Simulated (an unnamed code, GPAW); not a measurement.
**TeMoS (model structure): second-harmonic generation and kin**

Aim: the second-order susceptibility of TeMoS (model structure), which has no centre of inversion. The structure is a model built here, which may or may not match a known phase. The cell is first relaxed with the unnamed code.

Program: GPAW 26.7.0. Level of theory: DFT, PBE, plane-wave PAW (GPAW data sets), scalar-relativistic, independent-particle second-harmonic generation. Results are calculated unless marked as measured.

Most raw output is cut from this account.

### Step 1. Starting point

The cell holds 3 atoms: 1 Te, 1 Mo and 1 S. Its edges and angles: a = 3.392 Å, b = 3.392 Å, c = 30.487 Å, α = 90.0°, β = 90.0°, γ = 120.0°. All Se replaced by Te in a single layer of MoSeS. Vacuum lies along c. The height across the vacuum is the one that the program set for its solve, not the one typed.

### Step 2. Relaxation

The structure was built or cut out here, so it is relaxed before any spectrum is computed.

This step: DFT, PBE, plane-wave PAW, default files, scalar-relativistic, relaxation (unnamed code).

Contents of input.yaml:

```yaml
crystal:
  lattice:
    - [3.3915367431, 0.0, 0.0]
    - [-1.6957683715, 2.9371569774, 0.0]
    - [0.0, 0.0, 19.20653151]
  atoms:
    - { symbol: Te, position: [0.6666666667, 0.3333333333, 0.41295691] }
    - { symbol: Mo, position: [0.0, 0.0, 0.50465581] }
    - { symbol: S, position: [0.6666666667, 0.3333333333, 0.58704309] }
  periodic: [true, true, false]
kpoints:
  mp_grid: { grid: [8, 8, 1] }
scf:
  occupations: { method: fermi_dirac, width: 0.05 }
hamiltonian:
  xc: pbe
output:
  forces: true
  stress: true
relax:
  f_tol: 0.02
  max_steps: 50
  cell: {}
```

Started as:

```bash
$ dft run input.yaml --threads 1 --pin off --max-ram 4096MiB --backend cpu --events-out ev --progress --plain --runs-dir out
```

Wall time 75 s (1 thread of Arm Neoverse N1, shared host); peak memory 0.46 GiB.

With the open boundary the program solves in a cell lengthened to 30.5 Å along the normal; volumes below are of that cell.

The steps of the relaxation:

```csv
step,energy less that of the first step (eV),largest force component (eV/Å),volume (Å³)
1,0.0000,3.0413,303.70
2,0.0728,2.2546,301.88
3,-0.1859,0.2684,303.42
4,-0.1914,0.0817,299.05
5,-0.1917,0.0263,299.32
6,-0.1918,0.0005,299.36
7*,-0.1916,0.0005,299.36
```

Relaxation steps marked * repeat the geometry before them on a plane-wave basis chosen anew for their cell, so energy and pressure can jump there. Relaxation step 2 was tried and not accepted.

The run keeps the 6 symmetry operations that it works with, so distortions that break them were not tested.

```csv
cell as run,before,after,change
a (Å),3.392,3.367,-0.7 %
b (Å),3.392,3.367,-0.7 %
```

The atoms that moved most (Å, along periodic axes as changes of fractional coordinates times the final cell, across vacuum about the mean position):

```csv
atom,dx,dy,dz,length
Mo2,0.000,0.000,0.084,0.084
Te1,0.000,0.000,-0.058,0.058
S3,0.000,0.000,-0.026,0.026
```

Final coordinates:

```xyz
3
Lattice="3.3672 0.0000 0.0000 -1.6836 2.9161 0.0000 0.0000 0.0000 30.4872" Properties=species:S:1:pos:R:3
Te    1.6836    0.9720    7.8733
Mo    0.0000    0.0000    9.7770
S     1.6836    0.9720   11.2490
```

The relaxation ends with a largest force component of 4.8e-4 eV/Å.

### Step 3. Ground state

First the ground state: is it a metal or has it a gap?

This step: DFT, PBE, plane-wave PAW (GPAW data sets), scalar-relativistic, ground state (GPAW 26.7.0).

The cell differs from the one that the last finished run ended in (c 30.487 → 19.207 Å).

Contents of gs.py:

```python
from ase import Atoms
from ase.dft.bandgap import bandgap
from gpaw import GPAW, PW, FermiDirac

atoms = Atoms(['Te', 'Mo', 'S'],
              cell=[[3.367222236825, 0.000000000000, 0.000000000000],
                    [-1.683611118412, 2.916099997278, 0.000000000000],
                    [0.000000000000, 0.000000000000, 19.206531510000]],
              scaled_positions=[[0.666666666667, 0.333333333333, 0.412120842600],
                                [0.000000000000, 0.000000000000, 0.511240826400],
                                [0.666666666667, 0.333333333333, 0.587879157400]],
              pbc=[True, True, False])
atoms.calc = GPAW(mode=PW(400), xc='PBE', kpts={'size': (8, 8, 1), 'gamma': True},
                  occupations=FermiDirac(0.05), maxiter=150, txt='gs.txt')
print('energy (eV)', atoms.get_potential_energy())
print('Fermi level (eV)', atoms.calc.get_fermi_level())
print('valence electrons', atoms.calc.get_number_of_electrons())
print('gap (eV)', bandgap(atoms.calc, output=None)[0])
print('direct gap (eV)', bandgap(atoms.calc, direct=True, output=None)[0])
atoms.calc.write('gs.gpw')
```

Started as:

```bash
$ OMP_NUM_THREADS=1 python gs.py
```

Numbers from this step:

| Quantity | Value |
| --- | --- |
| energy | -20.08 eV |
| Fermi energy | -0.1335 eV |
| gap on the k-mesh | 1.114 eV |
| direct gap on the mesh | 1.531 eV |
| electrons | 26 |

There is a gap, 1.11 eV on this mesh (points off the mesh can give less).

### Step 4. Momentum matrix elements

Second-order sums need momentum matrix elements between all pairs of bands on a mesh that isn't folded by the point group.

This step: DFT, PBE, plane-wave PAW (GPAW data sets), scalar-relativistic, bands at fixed density, momentum matrix elements (GPAW 26.7.0).

Contents of nlo.py:

```python
from ase.dft.bandgap import bandgap
from gpaw import GPAW, FermiDirac
from gpaw.nlopt.matrixel import make_nlodata

calc = GPAW('gs.gpw').fixed_density(kpts={'size': (18, 18, 1), 'gamma': True}, nbands=32, convergence={'bands': 26},
                                    occupations=FermiDirac(0.001), symmetry={'point_group': False, 'time_reversal': True}, txt='nlo.txt')
print('gap (eV)', bandgap(calc, output=None)[0])
print('direct gap (eV)', bandgap(calc, direct=True, output=None)[0])
print('top band over the Fermi level (eV)', min(calc.get_eigenvalues(kpt=k)[25] for k in range(len(calc.get_ibz_k_points()))) - calc.get_fermi_level())
calc.write('nlo.gpw', mode='all')
make_nlodata('nlo.gpw', ni=0, nf=26).write('mml.npz')
```

Started as:

```bash
$ OMP_NUM_THREADS=1 python nlo.py
```

This step gave:

* direct gap on the mesh: 1.384 eV

### Step 5. Second-harmonic generation

χ(2) couples two photons to one and vanishes in a crystal with a centre of inversion.

This step: DFT, PBE, plane-wave PAW (GPAW data sets), scalar-relativistic, independent-particle second-harmonic generation (GPAW 26.7.0).

Contents of shg.py:

```python
import numpy as np
from gpaw.mpi import world
from gpaw.nlopt.basic import NLOData
from gpaw.nlopt.shg import get_shg

nlodata = NLOData.load('mml.npz', comm=world)
w = np.linspace(0.05, 6, 121)
for pol in ['xxy', 'xxz', 'zxx', 'zzz']:
    x = get_shg(nlodata, freqs=w, eta=0.05, pol=pol, eshift=1.0, gauge='lg', out_name=f'shg_{pol}.npy')
    np.savetxt(f'shg_{pol}.txt', np.c_[w, x[1].real * 1e12, x[1].imag * 1e12], fmt='%.5g', header='eV, Re and Im chi(2) in pm/V')
```

Started as:

```bash
$ OMP_NUM_THREADS=1 python shg.py
```

This step gave:

```
largest chi(2) component at low energy : 70.51 nm pm/V
largest chi(2) at a resonance          : 830.6 nm pm/V
```

Table of |χ(2)(−2ω;ω,ω)| by pump photon energy; values in nm pm/V:

```csv
pump photon energy (eV),xxy,xxz,zxx,zzz
0.25,74.0,3.76,47.8,23.5
0.50,86.8,3.50,49.6,25.0
0.75,118,3.05,52.6,28.2
1.00,209,2.41,57.2,34.9
1.25,577,12.3,48.3,59.1
1.50,558,58.9,204,34.2
1.75,62.8,45.7,67.8,59.9
2.00,382,95.0,163,113
2.25,532,157,189,143
2.50,461,156,588,99.2
2.75,765,144,317,113
3.00,466,96.1,215,164
3.25,292,208,107,121
3.50,167,53.3,76.6,272
3.75,100,110,204,122
4.00,55.7,196,293,128
4.25,137,216,227,150
4.50,72.8,211,101,156
4.75,50.2,167,150,111
5.00,68.1,97.2,267,201
5.25,60.3,59.8,110,170
5.50,187,503,179,47.5
5.75,47.8,120,143,95.7
6.00,30.7,124,83.9,85.4
```

### Step 6. Shift current

The shift current is the intrinsic part of the bulk photovoltaic effect.

This step: DFT, PBE, plane-wave PAW (GPAW data sets), scalar-relativistic, independent-particle shift current (GPAW 26.7.0).

Contents of shift.py:

```python
import numpy as np
from ase.units import Ha
from gpaw.mpi import world
from gpaw.nlopt.basic import NLOData
from gpaw.nlopt.shift import get_shift

nlodata = NLOData.load('mml.npz', comm=world)
w = np.linspace(0.0, 8, 121)
for pol in ['xxy', 'xxz', 'zxx', 'zzz']:
    x = get_shift(nlodata, freqs=w, eta=0.1, pol=pol, eshift=1.0 / Ha, Etol=0.01, out_name=f'shift_{pol}.npy')
    np.savetxt(f'shift_{pol}.txt', np.c_[w, x[1].real * 1e6], fmt='%.5g', header='eV, sigma in uA/V^2')
```

Started as:

```bash
$ OMP_NUM_THREADS=1 python shift.py
```

This step gave:

* largest shift conductivity in size: 63.18 nm uA/V²

The shift-current conductivity by photon energy; values in nm uA/V²:

```csv
photon energy (eV),xxy,xxz,zxx,zzz
0.00,0,0,0,0
0.25,0.0517,0.00975,-0.00478,0.00358
0.50,0.108,0.0200,-0.00981,0.00743
0.75,0.175,0.0313,-0.0154,0.0119
1.00,0.260,0.0445,-0.0220,0.0174
1.25,0.382,0.0606,-0.0302,0.0248
1.50,0.571,0.0813,-0.0415,0.0354
1.75,0.912,0.110,-0.0582,0.0525
2.00,1.68,0.158,-0.0849,0.0850
2.25,4.89,0.300,-0.108,0.171
2.50,18.9,0.691,-0.463,0.597
2.75,24.0,-0.439,-2.18,2.44
3.00,19.5,0.714,-2.18,0.903
3.25,57.6,3.05,0.582,-0.970
3.50,31.6,9.69,-4.39,-0.250
3.75,-36.2,19.8,-4.60,0.442
4.00,18.2,13.6,-2.20,2.82
4.25,32.9,10.9,2.74,6.60
4.50,39.2,0.115,8.49,10.3
4.75,3.32,-10.4,3.17,8.10
5.00,6.34,-0.980,2.20,6.44
5.25,-0.617,7.78,2.26,3.64
5.50,-9.72,14.9,1.84,8.74
5.75,-5.32,-2.52,-0.132,4.65
6.00,-4.70,8.88,-1.00,3.67
6.25,-3.28,0.860,-5.70,2.66
6.50,5.19,6.22,-4.09,1.29
6.75,8.99,5.93,-5.34,-0.113
7.00,-1.28,4.20,-5.50,-6.69
7.25,-0.980,1.29,-4.19,-4.53
7.50,-4.15,-3.00,-4.59,-12.2
7.75,-4.56,-2.54,-4.41,-11.2
8.00,-2.57,7.07,-6.19,-9.47
```

### Step 7. Summary of results

```json
{"largest chi(2) component at low energy (second-harmonic generation, xxy, scissors 1 eV)": "70.5 nm pm/V", "largest shift conductivity in size (shift current, scissors 1 eV)": "63.2 nm uA/V²"}
```

The largest component at low energy is 70.5 nm pm/V with a scissors shift of 1 eV; the highest resonance of the components run reaches 831 nm pm/V on the program's fine grid, a height that hangs on mesh and broadening. Heights and fine structure depend on the k-mesh and the broadening typed. These are independent-particle sums without local fields or excitons; the scissors shift is typed, and χ(2) falls as the gap grows. The scripts print values over the cell's volume; the tables give them times the cell height, 1.92 nm. Spin-orbit coupling is left out although heavy atoms are present.

[Machine, clock and banner lines and Python warnings are left out of the logs.]

[Logs are printed without paths, hosts, clocks, repeated set-up lines and the standing remarks that a program may print on its own settings, such as how far it seeks lower states.]

[Hosts, paths, dates, database ids (printed as entryN), source tags and the programs' standing remarks are cut or masked in the printed files.]
